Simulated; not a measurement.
**What other settings do to the phonons of YbS (Fm-3m)**

Aim: a phonon run on YbS (Fm-3m) at the usual settings, then tests of other inputs against it.

Program: an electronic-structure code. Level of theory: DFT PBEsol+U, scalar-relativistic, plane waves, PAW. Results are calculated unless marked as measured.

The database entry behind the starting cell differs from later determinations by our own check (about 0.3 % short), so it need not match the best structure at ambient conditions.

## 1. The structure

Symmetry: Fm-3m, No. 225, cubic system. The conventional cell has a = 5.598 Å, b = 5.598 Å, c = 5.598 Å, α = 90.00°, β = 90.00°, γ = 90.00°. Nearest to Yb lie 6 S at 2.80 Å. Nearest to S lie 6 Yb at 2.80 Å. Farther neighbours and most contacts between anions are not listed.

## 2. Linear response at the zone centre

The cell comes from relaxations at this level that are not shown. The zone centre comes first: it holds the modes that light can see, as far as symmetry allows. The response to a homogeneous field gives the Born charges and the dielectric tensor.

input.yaml reads:

```yaml
crystal:
  lattice:
    - [0.0, 2.7992472004, 2.7992472004]
    - [2.7992472004, 0.0, 2.7992472004]
    - [2.7992472004, 2.7992472004, 0.0]
  atoms:
    - { symbol: Yb, position: [0.5, 0.5, 0.5] }
    - { symbol: S, position: [0.0, 0.0, 0.0] }
kpoints:
  mp_grid: { grid: [8, 8, 8] }
hamiltonian:
  xc: pbesol
  hubbard: { sites: [{ species: Yb, l: f, u_eff: 6.0 }] }
scf:
  occupations: { method: fixed }
  convergence: { dr2_threshold: 1.0e-10 }
output:
  eigenvalues: true
phonons:
  method: dfpt
  dielectric: true
  rigid_motions: translations
```

Command:

```bash
$ dft run input.yaml --threads 4 --pin off --max-ram 14336MiB --backend cpu --events-out ev --progress --plain --runs-dir out
```

Numbers of over 12 decimals in the logs are rounded to 6 here.

What it wrote:

```text
Yb: projections on atomic orbitals take those of the free atom [Kr 4d10] 4f14 5s2 5p6 5d0 6s2, of charge +0.00 (hamiltonian.pseudopotentials.projection_atoms); the dataset's partial waves leave at most 1.5e-4 of an orbital's norm unspanned inside its sphere
S: projections on atomic orbitals take those of the free atom [Ne] 3s2 3p4, of charge +0.00 (hamiltonian.pseudopotentials.projection_atoms); the dataset's partial waves leave at most 1.6e-7 of an orbital's norm unspanned inside its sphere
Engine: dft, aarch64-unknown-linux-gnu
Pseudopotentials: kind: paw
Pseudopotential: Yb, paw, valence charge 24, recommended cutoff 420 eV (normal), Yb.paw
Pseudopotential: S, paw, valence charge 6, recommended cutoff 420 eV (normal), S.paw
Functional definition: PBEsol
  exchange = pbesol_x
  correlation = pbesol_c
Crystal: 2 atoms, lattice volume = 43.869 Å³
Basis set: ecut = 420 eV, 869 PW (Γ), exchange–correlation on 54×54×54 points (8 copies of the dense FFT grid, shifted against one another)
Bands: 19, of which v1, the nominal top of the filled ones, is band 15 counted from 1 (14 counted from 0)
Symmetry: 48 space group operations
k-points: 59 of 512 (irreducible under 8 space group operations, time reversal used)
Non-local potential: Yb, projectors of the file, l = 0: 3, l = 1: 2, l = 2: 2, l = 3: 3
Non-local potential: S, projectors of the file, l = 0: 2, l = 1: 2, l = 2: 2
PAW form: soft (Blöchl's): semilocal exchange-correlation on the pseudo side does not see the compensation charge
PAW frozen core: Yb, regenerated for the run's functional, and the local potential with it (the file was generated under x = pbe(κ = 0.804, μ = 0.219515), c = pbe(β = 0.066725))
PAW frozen core: S, regenerated for the run's functional, and the local potential with it (the file was generated under x = pbe(κ = 0.804, μ = 0.219515), c = pbe(β = 0.066725))
PAW one-centre angular grid: Yb, 590 points (default); XC on 64 Gauss nodes
PAW one-centre angular grid: S, 110 points (default); XC on 64 Gauss nodes
Initial density: superposition of atomic densities (chi_scale 0.1, normalization cell)
Initial wavefunctions: pseudopotential atomic-orbital guess
Functional: x = pbesol(κ = 0.804, μ = 0.123457), c = pbesol(β = 0.046)
SCF iter   1: F=—  HF=-14565.684194 eV  |F-HF|=—  |Δ(HF+E_count)|=         —  Δρ=4.73e-2  dr2=1.06e0  ethr=3.10e-3  ⟨swp⟩=5.0  Hψ=4658  notcnv=0  defer=84
preconditioner: auto → none  [insulator: Δε(μ)=1.439 eV  Ē_g=11.997 eV  n_scr=14 (ndim 8)  ℏωp=29.7 eV  f_vac=0.000  ε∞_Penn≈7.1]
SCF iter   2: F=—  HF=-14565.712755 eV  |F-HF|=—  |Δ(HF+E_count)|=   2.86e-2  Δρ=5.09e-2  dr2=8.51e-1  ethr=3.10e-3  ⟨swp⟩=3.5  Hψ=2996  notcnv=0  defer=74
SCF iter   3: F=—  HF=-14565.475478 eV  |F-HF|=—  |Δ(HF+E_count)|=   2.37e-1  Δρ=2.50e-2  dr2=2.39e-1  ethr=2.84e-3  ⟨swp⟩=2.9  Hψ=2786  notcnv=0  defer=99
SCF iter   4: F=—  HF=-14565.433594 eV  |F-HF|=—  |Δ(HF+E_count)|=   4.19e-2  Δρ=1.13e-2  dr2=4.97e-2  ethr=7.98e-4  ⟨swp⟩=2.8  Hψ=2378  notcnv=0  defer=110
SCF iter   5: F=—  HF=-14565.431388 eV  |F-HF|=—  |Δ(HF+E_count)|=   2.21e-3  Δρ=2.20e-3  dr2=1.87e-3  ethr=1.66e-4  ⟨swp⟩=2.9  Hψ=2180  notcnv=0  defer=114
SCF iter   6: F=—  HF=-14565.431012 eV  |F-HF|=—  |Δ(HF+E_count)|=   3.76e-4  Δρ=1.09e-3  dr2=4.44e-4  ethr=6.22e-6  ⟨swp⟩=2.1  Hψ=2378  notcnv=0  defer=114
SCF iter   7: F=—  HF=-14565.430900 eV  |F-HF|=—  |Δ(HF+E_count)|=   1.12e-4  Δρ=1.00e-4  dr2=3.45e-6  ethr=1.48e-6  ⟨swp⟩=2.5  Hψ=2025  notcnv=0  defer=82
SCF iter   8: F=—  HF=-14565.430900 eV  |F-HF|=—  |Δ(HF+E_count)|=   2.74e-7  Δρ=7.27e-6  dr2=1.33e-8  ethr=1.15e-8  ⟨swp⟩=2.3  Hψ=2015  notcnv=0  defer=14
SCF iter   9: F=—  HF=-14565.430900 eV  |F-HF|=—  |Δ(HF+E_count)|=   5.30e-7  Δρ=3.50e-6  dr2=3.65e-9  ethr=4.42e-11  ⟨swp⟩=2.9  Hψ=2398  notcnv=0  defer=4
SCF iter  10: F=—  HF=-14565.430900 eV  |F-HF|=—  |Δ(HF+E_count)|=   1.26e-9  Δρ=1.29e-6  dr2=6.15e-10  ethr=1.22e-11  ⟨swp⟩=2.1  Hψ=1591  notcnv=0  defer=4
SCF iter  11: F=-14565.430900 eV  HF=-14565.430900 eV  |F-HF|=0.00e0  |Δ(HF+E_count)|=  1.09e-10  Δρ=4.85e-8  dr2=7.51e-13  ethr=1.00e-12  ⟨swp⟩=7.8  Hψ=8843  notcnv=0
SCF 1 converged in 11 iterations: F = -14565.430900 eV  dr2 = 7.51e-13
  greatest PAW one-centre occupation: 0.996 electrons in one spin orbital (limit 2), on the Yb atom at site 0 (counted from 0), in its partial waves of l = 0
NSCF: frozen V_eff on 5 k-points
DFPT response loops at Γ: preconditioner auto → none (the input reference at scf.mixing.eps_inf says where Resta's filter doesn't serve); β = 0.50; Broyden in place of MSR1
── the response to a field inside a basis, on 8×8×8 k-points: an SCF that follows is theirs, and a resumed run solves both again ──
Bands: 16, of which v1, the nominal top of the filled ones, is band 15 counted from 1 (14 counted from 0)
k-points: 60 of 512 (irreducible under 12 space group operations)
Initial density: handed on by an earlier stage of this run
Initial wavefunctions: pseudopotential atomic-orbital guess (no wavefunctions were taken with the density)
Eigensolver: Dense (60 Hₖ)
SCF iter   1: F=—  HF=-14565.429761 eV  |F-HF|=—  |Δ(HF+E_count)|=         —  Δρ=1.58e-4  dr2=2.08e-6  ethr=1.00e-1
preconditioner: auto → none  [insulator: Δε(μ)=0.894 eV  Ē_g=9.550 eV  n_scr=14 (ndim 8)  ℏωp=29.7 eV  f_vac=0.000  ε∞_Penn≈10.6]
SCF iter   2: F=—  HF=-14565.429765 eV  |F-HF|=—  |Δ(HF+E_count)|=   4.07e-6  Δρ=2.20e-4  dr2=1.47e-5  ethr=6.92e-9
SCF iter   3: F=—  HF=-14565.429761 eV  |F-HF|=—  |Δ(HF+E_count)|=   3.77e-6  Δρ=7.19e-5  dr2=6.56e-7  ethr=6.92e-9
SCF iter   4: F=—  HF=-14565.429761 eV  |F-HF|=—  |Δ(HF+E_count)|=   2.43e-8  Δρ=2.48e-5  dr2=5.67e-8  ethr=2.19e-9
SCF iter   5: F=—  HF=-14565.429761 eV  |F-HF|=—  |Δ(HF+E_count)|=   5.31e-8  Δρ=5.89e-6  dr2=3.35e-9  ethr=1.89e-10
SCF iter   6: F=-14565.429761 eV  HF=-14565.429761 eV  |F-HF|=2.55e-11  |Δ(HF+E_count)|=   5.39e-9  Δρ=3.86e-7  dr2=2.01e-11  ethr=1.12e-11
SCF 1 converged in 6 iterations: F = -14565.429761 eV  dr2 = 2.01e-11
DFPT response loops at Γ: mixed as the last ones told, above
WARN: field response: ε∞ stands inside a basis, on 8×8×8 points; the force constants stand on the 8×8×8 k-mesh, whose period is 11.85 times the interband length at k = (0.0000, -0.5000, -0.5000), direct gap 1.017 eV, under 14: take them and everything formed from them as unconverged, and compare with a denser kpoints.mp_grid
SCF converged after 11 iterations
Free energy (F): -14565.430900 eV
Harris-Foulkes:  -14565.430900 eV  (|F-HF|=0.00e0)
Internal energy: -14565.430900 eV  (E = F + TS)
E sigma→0 (E₀):  -14565.430900 eV
Fermi energy:    11.188605 eV
--- Per-component energies (eV) ---
  E_band       = 51.737813
  E_kinetic    = 463.570120
  E_local      = -6279.276702  (includes V_loc(G=0)·N_el)
  E_nonlocal   = 594.084383
  E_hartree    = 2754.063015
  E_xc         = -259.227290
  E_vxc        = -291.580742  (∫ρ·V_xc dr)
  E_hubbard    = 0.188851  (on-site DFT+U / exact-exchange correction)
  E_vhub       = -41.432507  (the Hubbard potential's part of the band-sum identity)
  E_paw        = -7827.900499  (= ΣΔE_a)
  E_vpaw       = 98.247313  (= ΣTr[D̂ρ^β])
  E_aug_tail   = 0.000004  (compensation charges beyond the density's cutoff)
  E_ewald      = -4012.123927
  E_core_change = 1.191143  (= ΣΔE_core)
  E_smearing   = -0.000000  (= −TS)
  E_closure    = 0.000000  (closes the sum)
  Σ components = -14565.430900   (vs F -14565.430900, Δ=0.00e0)
--- Band table (eV; the first three rows and the last of 59) ---
  k-point 0: bands = [... 11 lower, 10.4281, 11.1886, 11.1886, 11.1886, 13.7173, 14.1611, 14.1611, 14.1611]
  k-point 1: bands = [... 11 lower, 10.4287, 10.8301, 10.9519, 10.9519, 14.0662, 14.4968, 14.4968, 14.7986]
  k-point 2: bands = [... 11 lower, 10.4302, 10.5440, 10.6160, 10.6160, 14.3119, 15.3644, 15.3644, 16.4604]
  k-point 58: bands = [... 11 lower, 10.3741, 10.4046, 10.4126, 10.5054, 15.0600, 15.0600, 16.1304, 18.0883]
Occupation matrices written to <dir>
--- Phonons (Γ-DFPT): 2 representative perturbations + reference, on 59 of 512 k-points (Σ response iterations 17) ---
  k mesh reduced under 8 symmetry operations, with k and −k counted as one. Each operation leaves every solved perturbation unchanged. A smaller set is not considered because the run has a Hubbard term
  ASR residual: 1.923e-5 → 0.000e0 eV/Å²; symmetrization residual: 3.521e-7 eV/Å²
  ASR residual per site (eV/Å²): 1.92e-5 1.90e-5
  Γ frequencies (cm⁻¹): 0.00 0.00 0.00 195.04 195.04 195.04
  ε∞ (high-frequency dielectric tensor):
        7.841527     0.000000    -0.000000
        0.000000     7.841527     0.000000
       -0.000000     0.000000     7.841527
  ε⁰ (static dielectric tensor: ions relaxed, cell fixed):
       14.727758     0.000000     0.000000
        0.000000    14.727758    -0.000000
        0.000000    -0.000000    14.727758
  ε⁰ − ε∞ (ionic part):
        6.886232     0.000000     0.000000
        0.000000     6.886232    -0.000000
        0.000000    -0.000000     6.886232
  softest optical mode at Γ: 195.04 cm⁻¹; the repairs (sum rule, projections) moved no ω² at Γ by more than (0.42 cm⁻¹)²
  Born effective charges Z* (e; rows j = field, columns β = displacement):
    site 0:
         2.51339    0.00000    0.00000
         0.00000    2.51339    0.00000
         0.00000   -0.00000    2.51339
    site 1:
        -2.51339   -0.00000   -0.00000
        -0.00000   -2.51339   -0.00000
        -0.00000    0.00000   -2.51339
  Z* charge neutrality: 8.043e-4 e pre-enforcement
  solved inside a basis spanned on kpoints, on 8×8×8 k-points, its susceptibility summed on 12×12×12: ε∞ is read to err by 2.6e-2, Z* by 2.5e-2 e (field_mesh: kpoints solves on kpoints); Z* is corrected for what the basis lacks
  optical modes at Γ without the LO–TO term, one row a degenerate level:
      ω (cm⁻¹)  modes    IR ((D/Å)²/amu)
        195.04      3            16.1643
  optical modes at Γ + LO–TO along q̂ = [1.0000, 0.0000, 0.0000]:
      ω (cm⁻¹)  modes    IR ((D/Å)²/amu)
        195.04      2            10.7762
        267.30      1             5.3881
  optical modes at Γ + LO–TO along q̂ = [0.0000, 1.0000, 0.0000]:
      ω (cm⁻¹)  modes    IR ((D/Å)²/amu)
        195.04      2            10.7762
        267.30      1             5.3881
  optical modes at Γ + LO–TO along q̂ = [0.0000, 0.0000, 1.0000]:
      ω (cm⁻¹)  modes    IR ((D/Å)²/amu)
        195.04      2            10.7762
        267.30      1             5.3881
```

It took 21 s on 4 threads of Arm Neoverse V2, shared host; peak memory 0.62 GiB; 76 s of CPU time.

Numbers from this step:

| Item | Value |
| --- | --- |
| gap on the k-mesh | 0.6248 eV |
| volume per atom | 21.93 Å³ |
| sum-rule residual before enforcement | 1.92e-5 eV/Å² |
| miss of the charge sum rule | 8.04e-4 e |
| estimated error of the dielectric tensor | 0.02618 |
| estimated error of the Born charges | 0.02506 e |
| point group | m-3m |
| highest optical mode at the zone centre (no LO-TO term) | 195.0 cm⁻¹ |
| lowest optical zone-centre mode | 195.0 cm⁻¹ |
| mean high-frequency dielectric constant | 7.841 |
| largest Born charge (third of the trace) | 2.513 e |
| mean static dielectric constant | 14.73 |
| top of the zone-centre spectrum with the field | 267.3 cm⁻¹ |

Without the LO-TO term. Patterns of degenerate modes are one choice out of their space. The modes at Γ (shares of kinetic energy by element, %):

```csv
mode,frequency (cm⁻¹),symmetry,Yb %,S %
1,0.0,acoustic,84,16
2,0.0,acoustic,84,16
3,0.0,acoustic,84,16
4,195.0,T1u,16,84
5,195.0,T1u,16,84
6,195.0,T1u,16,84
```

Displacements in mode 5 (195.0 cm⁻¹), the largest set to 1:
```
Yb1 -0.19  0.00  0.00
S2   1.00  0.00  0.00
```

Before it was imposed, the acoustic sum rule was missed by 1.9e-5 eV/Å² and the charge sum rule by 8.0e-4 e. Small misses are needed for a sound result but don't prove that mesh and cutoff are converged. The lowest optical mode is real, 195 cm⁻¹.

The log warns of the k mesh: “the force constants stand on the 8×8×8 k-mesh, whose period is 11.85 times the interband length at k = (0.0000, -0.5000, -0.5000), direct gap 1.017 eV, under 14: take them and everything formed from them as unconverged”.

## 3. The dispersion

Stability and thermal properties need the whole zone. Linear response on a 4×4×4 q mesh gives force constants as far as a supercell of that size would, and the tensors from the zone-centre run are typed in so that the long-range dipole term is interpolated apart.

input.yaml, the sections that differ from step 2:

```yaml
phonons:
  method: dfpt
  qmesh: [4, 4, 4]
  temperatures: { t_max: 1000, t_step: 50 }
  qpath:
    path:
      - [[0.0, 0.0, 0.0], [0.5, 0.0, 0.5], [0.625, 0.25, 0.625]]
      - [[0.375, 0.375, 0.75], [0.0, 0.0, 0.0], [0.5, 0.5, 0.5], [0.5, 0.25, 0.75], [0.5, 0.0, 0.5]]
    npoints: 10
  non_analytic_term:
    high_frequency_dielectric_tensor: [[7.8415, 0.0, 0.0], [0.0, 7.8415, 0.0], [0.0, 0.0, 7.8415]]
    born_effective_charges:
      - { species: Yb, tensor: [[2.5134, 0.0, 0.0], [0.0, 2.5134, 0.0], [0.0, 0.0, 2.5134]] }
      - { species: S, tensor: [[-2.5134, 0.0, 0.0], [0.0, -2.5134, 0.0], [0.0, 0.0, -2.5134]] }
    source: "zone-centre run at this cell"
# crystal, kpoints, hamiltonian, scf, output: as in step 2
```

What it wrote:

```text
[...]
Crystal: 2 atoms, lattice volume = 43.869 Å³
Basis set: ecut = 420 eV, 869 PW (Γ), exchange–correlation on 54×54×54 points (8 copies of the dense FFT grid, shifted against one another)
Bands: 19, of which v1, the nominal top of the filled ones, is band 15 counted from 1 (14 counted from 0)
Symmetry: 48 space group operations
k-points: 29 of 512
[...]
SCF iter   1: F=—  HF=-14565.684280 eV  |F-HF|=—  |Δ(HF+E_count)|=         —  Δρ=4.73e-2  dr2=1.06e0  ethr=3.10e-3  ⟨swp⟩=5.0  Hψ=2278  notcnv=0  defer=39
[...]
SCF iter  11: F=-14565.430900 eV  HF=-14565.430900 eV  |F-HF|=0.00e0  |Δ(HF+E_count)|=  6.73e-11  Δρ=7.35e-8  dr2=1.64e-12  ethr=1.00e-12  ⟨swp⟩=9.9  Hψ=4024  notcnv=0
SCF 1 converged in 11 iterations: F = -14565.430900 eV  dr2 = 1.64e-12
[...]
NSCF: frozen V_eff on 29 k-points
[...]
DFPT response loops at q = (0, 0, 0) (fractional): preconditioner auto → none (the input reference at scf.mixing.eps_inf says where Resta's filter doesn't serve); β = 0.50; Anderson in place of MSR1; while a model of the screening serves, it and β = 1 on shorter waves in the place of filter and β
[...]
SCF converged after 11 iterations
Free energy (F): -14565.430900 eV
[...]
Internal energy: -14565.430900 eV  (E = F + TS)
E sigma→0 (E₀):  -14565.430900 eV
Fermi energy:    11.188605 eV
[...]
--- Band table (eV; the first three rows and the last of 29) ---
  k-point 0: bands = [... 11 lower, 10.4281, 11.1886, 11.1886, 11.1886, 13.7173, 14.1611, 14.1611, 14.1611]
  k-point 1: bands = [... 11 lower, 10.4287, 10.8301, 10.9519, 10.9519, 14.0662, 14.4968, 14.4968, 14.7986]
  k-point 2: bands = [... 11 lower, 10.4302, 10.5440, 10.6160, 10.6160, 14.3119, 15.3644, 15.3644, 16.4604]
  k-point 28: bands = [... 11 lower, 10.3741, 10.4046, 10.4126, 10.5054, 15.0600, 15.0600, 16.1304, 18.0883]
Occupation matrices written to <dir>
--- Phonons (Γ-DFPT): 2 representative perturbations + reference (Σ response iterations 14) ---
  ASR residual: 3.935e-5 → 0.000e0 eV/Å²; symmetrization residual: 3.875e-11 eV/Å²
  ASR residual per site (eV/Å²): 3.93e-5 1.71e-5
  Γ frequencies (cm⁻¹): 0.00 0.00 0.00 195.04 195.04 195.04
--- Phonons (arbitrary-q DFPT): 8 irreducible q on the 4×4×4 mesh ---
  q = [0.0000, 0.0000, 0.0000] (star 1, of the zone-centre solve; hermiticity 4.94e-13, symmetrization 1.02e-11): -0.00 -0.00 0.00 195.04 195.04 195.04
  q = [0.0000, 0.0000, 0.2500] (star 8, 2 solved perturbations in 288 linear systems a pass and spin channel, the states on 120 of 512 k-point pairs; hermiticity 3.56e-10, symmetrization 6.22e-12): 61.30 61.30 90.10 209.12 209.12 270.45
[...]
sum rule: each row above includes the acoustic sum rule's correction from the zone centre's row sums; it moved no ω² by more than (0.38 cm⁻¹)²
  mesh force constants: q→R imaginary residual 3.72e-18; ASR residual 3.935e-5 → 0.000e0 eV/Å²; symmetrization residual 4.441e-15 eV/Å²
  interpolated dispersion: 63 rows × 6 modes
  density of states and harmonic sums: on the 20×20×20 q-mesh, interpolated from the force constants of a 4×4×4 supercell (with the dipole–dipole term of supplied tensors)
  largest difference from the sums on the solved wave vectors: F 1.30e-2 eV, S 1.70e-5 and C_V 4.00e-6 eV/K
  zero-point energy: 0.059244 eV/cell   skipped modes (ω ≤ 0): 3   left out of the sums: 6.25e-5 of the cell's modes: C_V's classical limit lies that fraction below 3 k_B per atom; for a crystal, a wire or a layer, F and S can be off by more, and a phonons.interpolated_qmesh denser along its periods is the remedy for the sampling
```

Elapsed: 1.9 min, on 4 threads; peak memory 2.4 GiB.

This step gave:

| Item | Value |
| --- | --- |
| sum-rule residual before enforcement | 3.93e-5 eV/Å² |
| lowest frequency on the path | 0 cm⁻¹ |
| highest frequency on the path or at a solved wavevector | 270.6 cm⁻¹ |
| mean frequency | 159.3 cm⁻¹ |
| Debye temperature (second moment) | 328 K |
| logarithmic mean frequency | 138.7 cm⁻¹ |
| lowest mode on the q mesh (acoustic modes at Γ apart) | 52.44 cm⁻¹ |
| zero-point energy per atom | 29.62 meV |
| heat capacity at 300 K | 23.53 J/(mol atoms K) |
| vibrational entropy at 300 K | 35.83 J/(mol atoms K) |
| edges of the widest gap between branches, on path and mesh | 131.7, 195 cm⁻¹ |

Frequencies (cm⁻¹) solved at each irreducible wavevector; negative means imaginary. Frequencies by wavevector, by row:

```csv
q in reciprocal lattice units,star,mode 1,mode 2,mode 3,mode 4,mode 5,mode 6
0 0 0,1,0,0,0,195,195,195
0 0 0.25,8,61.3,61.3,90.1,209.1,209.1,270.4
0 0 -0.5,4,83.8,83.8,131.7,218.4,218.4,268
0 0.25 0.25,6,52.4,52.4,101.2,209.6,209.6,258.8
0 0.25 -0.5,24,78,86.3,109.4,217.9,230.6,255.8
0 0.25 -0.25,12,73.4,83.3,116.2,218.8,228.4,259.7
0 -0.5 -0.5,3,70.6,70.6,97.1,215.6,215.6,251.5
0.25 -0.5 -0.25,6,86.5,86.5,100.6,233.8,239.1,239.1
```

Symmetry leaves 8 wavevectors to solve. The lowest mode among them, the acoustic zeros apart, lies at q = (0, 0.25, 0.25) and is real, 52.4 cm⁻¹.

(Part 1 of 2 ends here.)

[Logs are printed without paths, hosts, clocks, repeated set-up lines and the standing remarks that a program may print on its own settings, such as how far it seeks lower states.]

[Hosts, paths, dates, database ids (printed as entryN), source tags and the programs' standing remarks are cut or masked in the printed files.]
